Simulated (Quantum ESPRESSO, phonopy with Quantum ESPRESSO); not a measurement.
# AlAs (F-43m): phonons against volume, part 6 of 9

Aim: how the vibrations of AlAs shift with volume, and the expansion that follows.

What experiment has found for this phase:
- heat capacity C_P per formula unit 45.8 J/mol/K and bulk modulus 77 GPa near room temperature (given in “High-Throughput Prediction of Finite-Temperature Properties using the Quasi-Harmonic Approximation”, 2016, arXiv:1603.06924)

Quantum ESPRESSO 7.5; DFT LDA, scalar-relativistic, plane waves, GBRV ultrasoft pseudopotentials.

So far. Step 5 (Zone-centre response): The Born charges sum to zero within 0.085 e; the rest is removed before use. Acoustic frequencies in this log differ from zero by the error of the sum rule, which ph.x does not impose. Step 6 (A displaced supercell): At this level the gap is 1.30 eV on the k-mesh of the self-consistent run, which can miss the band edges.

**8. Lattice dynamics at this volume, V/V0 1**

This step: DFT LDA, scalar-relativistic, plane waves, GBRV ultrasoft pseudopotentials (phonopy with Quantum ESPRESSO 4.10.0 / 7.5).

It took 9.7 min on 8 threads of Arm Neoverse V1, shared host; 75 min of CPU time.

This step gave:

```
point group                              : -43m
highest frequency                        : 395.6 cm⁻¹
Debye temperature from the second moment : 493 K
lowest frequency on the path             : 0 cm⁻¹
zero-point energy                        : 0.08814 eV/cell
Γ frequencies                            : 0, 0, 0, 360.3, 360.3, 360.3 cm⁻¹ (negative: imaginary)
```

Phonopy, LO-TO term from ph.x's tensors. The phonon branches at the labelled points (cm⁻¹):

| point | branch 1 | branch 2 | branch 3 | branch 4 | branch 5 | branch 6 |
| --- | --- | --- | --- | --- | --- | --- |
| Γ | 0 | 0 | 0 | 360 | 360 | 394 |
| halfway | 80 | 80 | 147 | 345 | 345 | 395 |
| X | 94 | 94 | 217 | 323 | 323 | 384 |
| halfway | 95 | 107 | 212 | 324 | 326 | 378 |
| U | 95 | 130 | 202 | 327 | 332 | 366 |
| jump to K | 95 | 130 | 202 | 327 | 332 | 366 |
| halfway | 64 | 98 | 154 | 352 | 353 | 376 |
| Γ | 0 | 0 | 0 | 360 | 360 | 394 |
| halfway | 56 | 56 | 146 | 354 | 354 | 385 |
| L | 73 | 73 | 211 | 346 | 346 | 364 |
| halfway | 90 | 119 | 200 | 335 | 349 | 353 |
| W | 116 | 122 | 197 | 325 | 346 | 350 |
| halfway | 106 | 107 | 208 | 324 | 329 | 372 |
| X | 94 | 94 | 217 | 323 | 323 | 384 |

The phonon branches as a text plot (rows in cm⁻¹):

```
    387 |**************          ************                  **
    371 |              ****     *            *****           **
    354 |*****             ********************** ***********
    338 |     *****      *****                   *******   **
    321 |          ********                             *********
    305 |
    288 |
    272 |
    255 |
    239 |
    223 |            **                                        **
    206 |          **  ****                     *******    ****
    190 |         *        ***                 *       ****
    173 |       **            **             **
    157 |                       *
    140 |     **           *                *
    124 |                ** **** **                   *******
    107 |    *         **                  *         *  **  ***
     91 |       **************  *  **               ****       **
     74 |  ** **              ** **      **    ******
     58 |    *                  *****       ***
     41 | ***                      ***  *  *
     25 | *                          *  ***
      8 |*                            **
         Γ           X  U|K            Γ         L        W     X
```

Harmonic. Thermo, by row:

| T (K) | F_vib (meV/atom) | S (J/mol-atom/K) | C_V (J/mol-atom/K) |
| --- | --- | --- | --- |
| 0 | 44.07 | 0 | 0 |
| 50 | 43.65 | 2.746 | 5.479 |
| 100 | 40.75 | 8.514 | 11.63 |
| 150 | 34.85 | 14.16 | 16.23 |
| 200 | 26.17 | 19.26 | 19.11 |
| 250 | 15 | 23.73 | 20.86 |
| 300 | 1.67 | 27.64 | 21.96 |
| 350 | -13.56 | 31.08 | 22.68 |
| 400 | -30.47 | 34.14 | 23.17 |
| 450 | -48.89 | 36.89 | 23.52 |
| 500 | -68.67 | 39.38 | 23.78 |
| 550 | -89.68 | 41.66 | 23.97 |
| 600 | -111.8 | 43.75 | 24.12 |
| 650 | -135 | 45.69 | 24.24 |
| 700 | -159.2 | 47.49 | 24.34 |
| 750 | -184.2 | 49.17 | 24.41 |
| 800 | -210.1 | 50.75 | 24.47 |
| 850 | -236.8 | 52.23 | 24.53 |
| 900 | -264.2 | 53.64 | 24.57 |
| 950 | -292.4 | 54.97 | 24.61 |
| 1000 | -321.2 | 56.23 | 24.64 |

Phonopy on the run's constants, 17x17x17 mesh, Gaussian sigma 3.1 cm⁻¹. The modes by wavenumber; read off at these points; values in 1/cm⁻¹/cell:

| wavenumber (cm⁻¹) | Al | As |
| --- | --- | --- |
| -10.0 | 0 | 0 |
| 0.0 | 2.0e-5 | 5.7e-5 |
| 10.0 | 2.8e-5 | 7.4e-5 |
| 20.0 | 1.7e-4 | 4.6e-4 |
| 30.0 | 4.0e-4 | 0.00115 |
| 40.0 | 6.6e-4 | 0.00189 |
| 50.0 | 0.00124 | 0.00359 |
| 60.0 | 0.00211 | 0.00621 |
| 70.0 | 0.00471 | 0.0139 |
| 80.0 | 0.00767 | 0.0226 |
| 90.0 | 0.0111 | 0.0320 |
| 92.2 | 0.0120 | 0.0343 |
| 94.8 | 0.0122 | 0.0342 |
| 100.0 | 0.00950 | 0.0270 |
| 110.0 | 0.00527 | 0.0155 |
| 120.0 | 0.00485 | 0.0141 |
| 130.0 | 0.00447 | 0.0131 |
| 140.0 | 9.1e-4 | 0.00351 |
| 150.0 | 6.1e-4 | 0.00311 |
| 160.0 | 6.6e-4 | 0.00382 |
| 170.0 | 8.5e-4 | 0.00579 |
| 180.0 | 0.001 | 0.00873 |
| 190.0 | 0.00125 | 0.0192 |
| 197.0 | 0.00139 | 0.0396 |
| 200.0 | 0.00113 | 0.0352 |
| 210.0 | 1.8e-4 | 0.00861 |
| 220.0 | 0 | 3.7e-4 |
| 230.0 | 0 | 0 |
| 240.0 | 0 | 0 |
| 250.0 | 0 | 0 |
| 260.0 | 0 | 0 |
| 270.0 | 0 | 0 |
| 280.0 | 0 | 0 |
| 290.0 | 0 | 0 |
| 300.0 | 0 | 0 |
| 310.0 | 0 | 0 |
| 320.0 | 0.00417 | 0.00169 |
| 330.0 | 0.0350 | 0.0117 |
| 340.0 | 0.0469 | 0.0138 |
| 347.5 | 0.0683 | 0.0202 |
| 350.0 | 0.0651 | 0.0192 |
| 360.0 | 0.0355 | 0.00593 |
| 370.0 | 0.0208 | 0.00190 |
| 380.0 | 0.0182 | 0.00197 |
| 390.0 | 0.0127 | 0.00257 |
| 400.0 | 8.3e-4 | 2.1e-4 |
| 410.0 | 0 | 0 |

No LO-TO term. The modes at Γ (shares of kinetic energy by element, %):

| mode | frequency (cm⁻¹) | symmetry | Al % | As % |
| --- | --- | --- | --- | --- |
| 1 | 0.0 | T2 | 26 | 74 |
| 2 | 0.0 | T2 | 26 | 74 |
| 3 | 0.0 | T2 | 26 | 74 |
| 4 | 360.3 | T2 | 74 | 26 |
| 5 | 360.3 | T2 | 74 | 26 |
| 6 | 360.3 | T2 | 74 | 26 |

Displacements in mode 5 (360.3 cm⁻¹), the largest set to 1:
```
Al1  0.00  1.00 -0.43
As2  0.00 -0.36  0.16
```

No mode is imaginary beyond numerical noise along the path.

The time given is that of the 2 pw.x runs on displaced cells behind this step.

The supercell is 9.8 Å across at its narrowest and was not tested against a larger one: only its own wavevectors are exact, and acoustic branches between them, with the entropy at low temperature, can be off.

**9. Ground state at this cell, V/V0 1.015**

A tight ground state at this cell gives the energy of this member; its pressure is the stress at this cutoff, which can carry an offset from the finite basis.

This step: DFT LDA, scalar-relativistic, plane waves, GBRV ultrasoft pseudopotentials (Quantum ESPRESSO 7.5).

System of this step: AlAs. Symmetry: F-43m, No. 216, cubic system. The conventional cell has a = 5.665 Å, b = 5.665 Å, c = 5.665 Å, α = 90.00°, β = 90.00°, γ = 90.00°. Nearest to Al lie 4 As at 2.45 Å. Nearest to As lie 4 Al at 2.45 Å. Farther neighbours are not listed.

The input, scf.in:

```
&control
   calculation = 'scf'
   prefix = 'x'
   outdir = './tmp'
   pseudo_dir = './pseudo'
   tprnfor = .true.
   tstress = .true.
/
&system
   ibrav = 0
   nat = 2
   ntyp = 2
   ecutwfc = 30.0
   ecutrho = 180.0
   occupations = 'fixed'
   nbnd = 6
/
&electrons
   conv_thr = 1.0d-12
   mixing_beta = 0.7
   electron_maxstep = 100
/
ATOMIC_SPECIES
 Al     26.9815  Al.upf
 As     74.9216  As.upf
CELL_PARAMETERS angstrom
     0.000000000    2.832306673    2.832306673
     2.832306673    0.000000000    2.832306673
     2.832306673    2.832306673    0.000000000
ATOMIC_POSITIONS crystal
 Al     0.000000000   0.000000000   0.000000000
 As     0.250000000   0.250000000   0.250000000
K_POINTS automatic
 8 8 8 0 0 0
```

The run is started by

```console
$ OMP_NUM_THREADS=1 mpirun -n 8 pw.x -nk 8 -in scf.in > scf.out
```

The log of the run:

```text
[banner, memory and clock lines left out]
Program PWSCF v.7.5

     Message from routine setup:
     using ibrav=0 with symmetry is DISCOURAGED, use correct ibrav instead

     G-vector sticks info

     bravais-lattice index     =            0
     lattice parameter (alat)  =       7.5693  a.u.
     unit-cell volume          =     306.6531 (a.u.)^3
     number of atoms/cell      =            2
     number of atomic types    =            2
     number of electrons       =         8.00
[...]
atom    2 type  2   force =    -0.00000000    0.00000000    0.00000000

     Total force =     0.000000     Total SCF correction =     0.000000

     Computing stress (Cartesian axis) and pressure

          total   stress  (Ry/bohr**3)                   (kbar)     P=      -10.89
[...]
0.00000000  -0.00007406  -0.00000000            0.00      -10.89       -0.00
  -0.00000000  -0.00000000  -0.00007406           -0.00       -0.00      -10.89

     XML data file, charge density, pseudopotentials, collected wavefunctions
[key lines of the parts left out:]
!    total energy              =     -46.51787371 Ry
convergence has been achieved in  10 iterations
```

Run time: 1.7 s. Hardware: 8 MPI ranks.

At this level the gap is 1.33 eV on the k-mesh of the self-consistent run, which can miss the band edges.

**10. Born charges and dielectric tensor**

In a polar crystal the Born charges and ε∞ give the long-range dipole term that a finite supercell misses. They are those of this k-mesh and were not tested on a denser one; where the gap is small they converge slowly, and the LO modes with them.

The input, ph.in:

```
phonons
&inputph
   prefix = 'x'
   outdir = './tmp'
   fildyn = 'x.dyn'
   tr2_ph = 1.0d-18
   epsil = .true.
/
0.000000000 0.000000000 0.000000000
```

scf.in is that of step 9.

The run is started by

```console
$ OMP_NUM_THREADS=1 mpirun -n 8 ph.x -nk 8 -in ph.in > ph.out
```

The log of the run:

```text
[banner, memory and clock lines left out]
Program PHONON v.7.5

     ./tmp/x.save/

     IMPORTANT: XC functional enforced from input :
     Exchange-correlation= PZ
                           (   1   1   0   0   0   0   0)
     Any further DFT definition will be discarded
     Please, verify this is what you really want

     G-vector sticks info

     Reading collected, re-writing distributed wavefunctions in ./tmp/

     Number and degeneracy of irreps per q-point
       N         xq(1)         xq(2)         xq(3)   N irreps
[...]
freq (    1) =      -0.181158 [THz] =      -6.042777 [cm-1]
     freq (    2) =      -0.181158 [THz] =      -6.042777 [cm-1]
     freq (    3) =      -0.181158 [THz] =      -6.042777 [cm-1]
     freq (    4) =      10.606210 [THz] =     353.785070 [cm-1]
     freq (    5) =      10.606210 [THz] =     353.785070 [cm-1]
     freq (    6) =      10.606210 [THz] =     353.785070 [cm-1]
 **************************************************************************

     Mode symmetry, T_d (-43m)  point group:

     freq (   1-   3) =         -6.0  [cm-1]   --> T_2  G_15 P_4   I+R
     freq (   4-   6) =        353.8  [cm-1]   --> T_2  G_15 P_4   I+R
```

The job ended after 15 s (8 MPI ranks).

The Born charges sum to zero within 0.087 e; the rest is removed before use. Acoustic frequencies in this log differ from zero by the error of the sum rule, which ph.x does not impose.

**11. A displaced supercell**

One atom (for the harmonic constants) or a pair of atoms (for the cubic ones) is moved by a few hundredths of an ångström; the forces on all atoms give a column of force constants. The threshold is tight because the forces are small.

System of this step: AlAs. The cell holds 54 atoms: 27 Al and 27 As. Its edges and angles: a = 12.016 Å, b = 12.016 Å, c = 12.016 Å, α = 60.0°, β = 60.0°, γ = 60.0°. It derives from AlAs, repeated 3×3×3.

The input, disp-00001.in:

```
&control
   calculation = 'scf'
   prefix = 'x'
   outdir = './tmp'
   pseudo_dir = './pseudo'
   tprnfor = .true.
   disk_io = 'none'
/
&system
   ibrav = 0
   nat = 54
   ntyp = 2
   ecutwfc = 30.0
   ecutrho = 180.0
   occupations = 'fixed'
   nbnd = 110
/
&electrons
   conv_thr = 1.0d-11
   mixing_beta = 0.7
   electron_maxstep = 100
/
ATOMIC_SPECIES
 Al     26.9815  Al.upf
 As     74.9216  As.upf
CELL_PARAMETERS angstrom
     0.000000000    8.496920018    8.496920018
     8.496920018    0.000000000    8.496920018
     8.496920018    8.496920018    0.000000000
ATOMIC_POSITIONS crystal
 Al     0.001664384   0.000000000   0.000000000
 Al     0.333333333   0.000000000   0.000000000
 Al     0.666666667   0.000000000   0.000000000
 Al     0.000000000   0.333333333   0.000000000
 Al     0.333333333   0.333333333   0.000000000
 Al     0.666666667   0.333333333   0.000000000
 Al     0.000000000   0.666666667   0.000000000
 Al     0.333333333   0.666666667   0.000000000
 Al     0.666666667   0.666666667   0.000000000
 Al     0.000000000   0.000000000   0.333333333
 Al     0.333333333   0.000000000   0.333333333
 Al     0.666666667   0.000000000   0.333333333
 Al     0.000000000   0.333333333   0.333333333
 Al     0.333333333   0.333333333   0.333333333
 Al     0.666666667   0.333333333   0.333333333
 Al     0.000000000   0.666666667   0.333333333
 Al     0.333333333   0.666666667   0.333333333
 Al     0.666666667   0.666666667   0.333333333
 Al     0.000000000   0.000000000   0.666666667
 Al     0.333333333   0.000000000   0.666666667
 Al     0.666666667   0.000000000   0.666666667
 Al     0.000000000   0.333333333   0.666666667
 Al     0.333333333   0.333333333   0.666666667
 Al     0.666666667   0.333333333   0.666666667
 Al     0.000000000   0.666666667   0.666666667
 Al     0.333333333   0.666666667   0.666666667
 Al     0.666666667   0.666666667   0.666666667
 As     0.083333333   0.083333333   0.083333333
 As     0.416666667   0.083333333   0.083333333
 As     0.750000000   0.083333333   0.083333333
 As     0.083333333   0.416666667   0.083333333
 As     0.416666667   0.416666667   0.083333333
 As     0.750000000   0.416666667   0.083333333
 As     0.083333333   0.750000000   0.083333333
 As     0.416666667   0.750000000   0.083333333
 As     0.750000000   0.750000000   0.083333333
 As     0.083333333   0.083333333   0.416666667
 As     0.416666667   0.083333333   0.416666667
 As     0.750000000   0.083333333   0.416666667
 As     0.083333333   0.416666667   0.416666667
 As     0.416666667   0.416666667   0.416666667
 As     0.750000000   0.416666667   0.416666667
 As     0.083333333   0.750000000   0.416666667
 As     0.416666667   0.750000000   0.416666667
 As     0.750000000   0.750000000   0.416666667
 As     0.083333333   0.083333333   0.750000000
 As     0.416666667   0.083333333   0.750000000
 As     0.750000000   0.083333333   0.750000000
 As     0.083333333   0.416666667   0.750000000
 As     0.416666667   0.416666667   0.750000000
 As     0.750000000   0.416666667   0.750000000
 As     0.083333333   0.750000000   0.750000000
 As     0.416666667   0.750000000   0.750000000
 As     0.750000000   0.750000000   0.750000000
K_POINTS automatic
 2 2 2 0 0 0
```

The run is started by

```console
$ OMP_NUM_THREADS=1 mpirun -n 4 pw.x -nk 4 -in disp-00001.in > disp-00001.out
```

The log of the run:

```text
[banner, memory and clock lines left out]
Program PWSCF v.7.5

     Message from routine setup:
     using ibrav=0 with symmetry is DISCOURAGED, use correct ibrav instead

     G-vector sticks info

     bravais-lattice index     =            0
     lattice parameter (alat)  =      22.7078  a.u.
     unit-cell volume          =    8279.6349 (a.u.)^3
     number of atoms/cell      =           54
     number of atomic types    =            2
     number of electrons       =       216.00
[...]
atom    1 type  1   force =    -0.00019570   -0.00534809   -0.00534809
     atom    2 type  1   force =    -0.00013864    0.00032752    0.00032752
     atom    3 type  1   force =     0.00014362    0.00032433    0.00032433
[...]
atom   53 type  2   force =     0.00002513    0.00000919    0.00000919
     atom   54 type  2   force =     0.00000001   -0.00001181   -0.00001181

     Total force =     0.009286     Total SCF correction =     0.000003
     Message from routine punch:
     Nothing written, as per user request (disk_io='none')
[key lines of the parts left out:]
!    total energy              =   -1255.95932635 Ry
convergence has been achieved in  17 iterations
```

Wall time 9.7 min (4 MPI ranks).

**12. Lattice dynamics at this volume, V/V0 1.015**

This step: DFT LDA, scalar-relativistic, plane waves, GBRV ultrasoft pseudopotentials (phonopy with Quantum ESPRESSO 4.10.0 / 7.5).

The job ended after 9.7 min (8 threads; 77 min of CPU time).

Phonopy, LO-TO term from ph.x's tensors. The phonon branches at the labelled points (cm⁻¹):

| point | branch 1 | branch 2 | branch 3 | branch 4 | branch 5 | branch 6 |
| --- | --- | --- | --- | --- | --- | --- |
| Γ | 0 | 0 | 0 | 354 | 354 | 388 |
| halfway | 80 | 80 | 145 | 338 | 338 | 389 |
| X | 96 | 96 | 213 | 315 | 315 | 378 |
| halfway | 97 | 108 | 209 | 316 | 317 | 372 |
| U | 97 | 131 | 198 | 320 | 323 | 360 |
| jump to K | 97 | 131 | 198 | 320 | 323 | 360 |
| halfway | 66 | 98 | 152 | 345 | 346 | 369 |
| Γ | 0 | 0 | 0 | 354 | 354 | 388 |
| halfway | 57 | 57 | 144 | 347 | 347 | 379 |
| L | 74 | 74 | 208 | 338 | 338 | 358 |
| halfway | 92 | 119 | 198 | 327 | 342 | 346 |
| W | 117 | 123 | 194 | 317 | 341 | 342 |
| halfway | 107 | 109 | 205 | 316 | 321 | 367 |
| X | 96 | 96 | 213 | 315 | 315 | 378 |

The phonon branches as a text plot (rows in cm⁻¹):

```
    381 |**************          ************                  **
    365 |              ****     *            *****           **
    349 |*****             *********************  ***********
    333 |     ****         ***                  *******   ***
    317 |         *********                            **********
    300 |
    284 |
    268 |
    252 |
    235 |
    219 |            **                                         *
    203 |          **  ****                     *******     ****
    187 |         *        ***                 *       *****
    170 |       **            **             **
    154 |                       *
    138 |     **          ****              *           *
    122 |               **    ** **                   ** ****
    106 |    *        **        *          *         * ***   ***
     89 |       **************     **               ***         *
     73 |  *****              *****      **    ******
     57 |                        ****       ***
     41 | ***                      ***  *  *
     24 | *                          *  ***
      8 |*                            **
         Γ           X  U|K            Γ         L        W     X
```

No mode is imaginary beyond numerical noise along the path. The highest zone-centre mode (no LO–TO term) moved by -1.7 % for a volume change of +1.5 %.

The time given is that of the 2 pw.x runs on displaced cells behind this step.

**13. Ground state at this cell, V/V0 0.985**

A tight ground state at this cell gives the energy of this member; its pressure is the stress at this cutoff, which can carry an offset from the finite basis.

This step: DFT LDA, scalar-relativistic, plane waves, GBRV ultrasoft pseudopotentials (Quantum ESPRESSO 7.5).

System of this step: AlAs. It takes space group F-43m (No. 216, cubic). The conventional cell has a = 5.608 Å, b = 5.608 Å, c = 5.608 Å, α = 90.00°, β = 90.00°, γ = 90.00°. Nearest to Al lie 4 As at 2.43 Å. Nearest to As lie 4 Al at 2.43 Å. Farther neighbours are not listed.

Edit scf.in of step 10 so:

```diff
@@ -26,5 +26,5 @@
 CELL_PARAMETERS angstrom
-     0.000000000    2.832306673    2.832306673
-     2.832306673    0.000000000    2.832306673
-     2.832306673    2.832306673    0.000000000
+     0.000000000    2.804122647    2.804122647
+     2.804122647    0.000000000    2.804122647
+     2.804122647    2.804122647    0.000000000
 ATOMIC_POSITIONS crystal
```

The run is started by

```console
$ OMP_NUM_THREADS=1 mpirun -n 8 pw.x -nk 8 -in scf.in > scf.out
```

The log of the run:

```text
[banner, memory and clock lines left out]
Program PWSCF v.7.5

     Message from routine setup:
     using ibrav=0 with symmetry is DISCOURAGED, use correct ibrav instead

     G-vector sticks info

     bravais-lattice index     =            0
     lattice parameter (alat)  =       7.4940  a.u.
     unit-cell volume          =     297.5895 (a.u.)^3
     number of atoms/cell      =            2
     number of atomic types    =            2
     number of electrons       =         8.00
[...]
atom    2 type  2   force =     0.00000000   -0.00000000   -0.00000000

     Total force =     0.000000     Total SCF correction =     0.000000

     Computing stress (Cartesian axis) and pressure

          total   stress  (Ry/bohr**3)                   (kbar)     P=       11.83
[...]
-0.00000000   0.00008039  -0.00000000           -0.00       11.83       -0.00
  -0.00000000  -0.00000000   0.00008039           -0.00       -0.00       11.83

     XML data file, charge density, pseudopotentials, collected wavefunctions
[key lines of the parts left out:]
!    total energy              =     -46.51784799 Ry
convergence has been achieved in   9 iterations
```

Run time: 1.6 s. Hardware: 8 MPI ranks; 12 s of CPU time.

The run ends at a pressure of 1.18 GPa.

[end of part 6 of 9]

[Logs are printed without paths, hosts, clocks, repeated set-up lines and the standing remarks that a program may print on its own settings, such as how far it seeks lower states.]

[Hosts, paths, dates, database ids (printed as entryN), source tags and the programs' standing remarks are cut or masked in the printed files.]

[A step with changed settings may run another functional than the one named; its input shows which.]

[Of the runs on displaced cells, only some may be shown.]
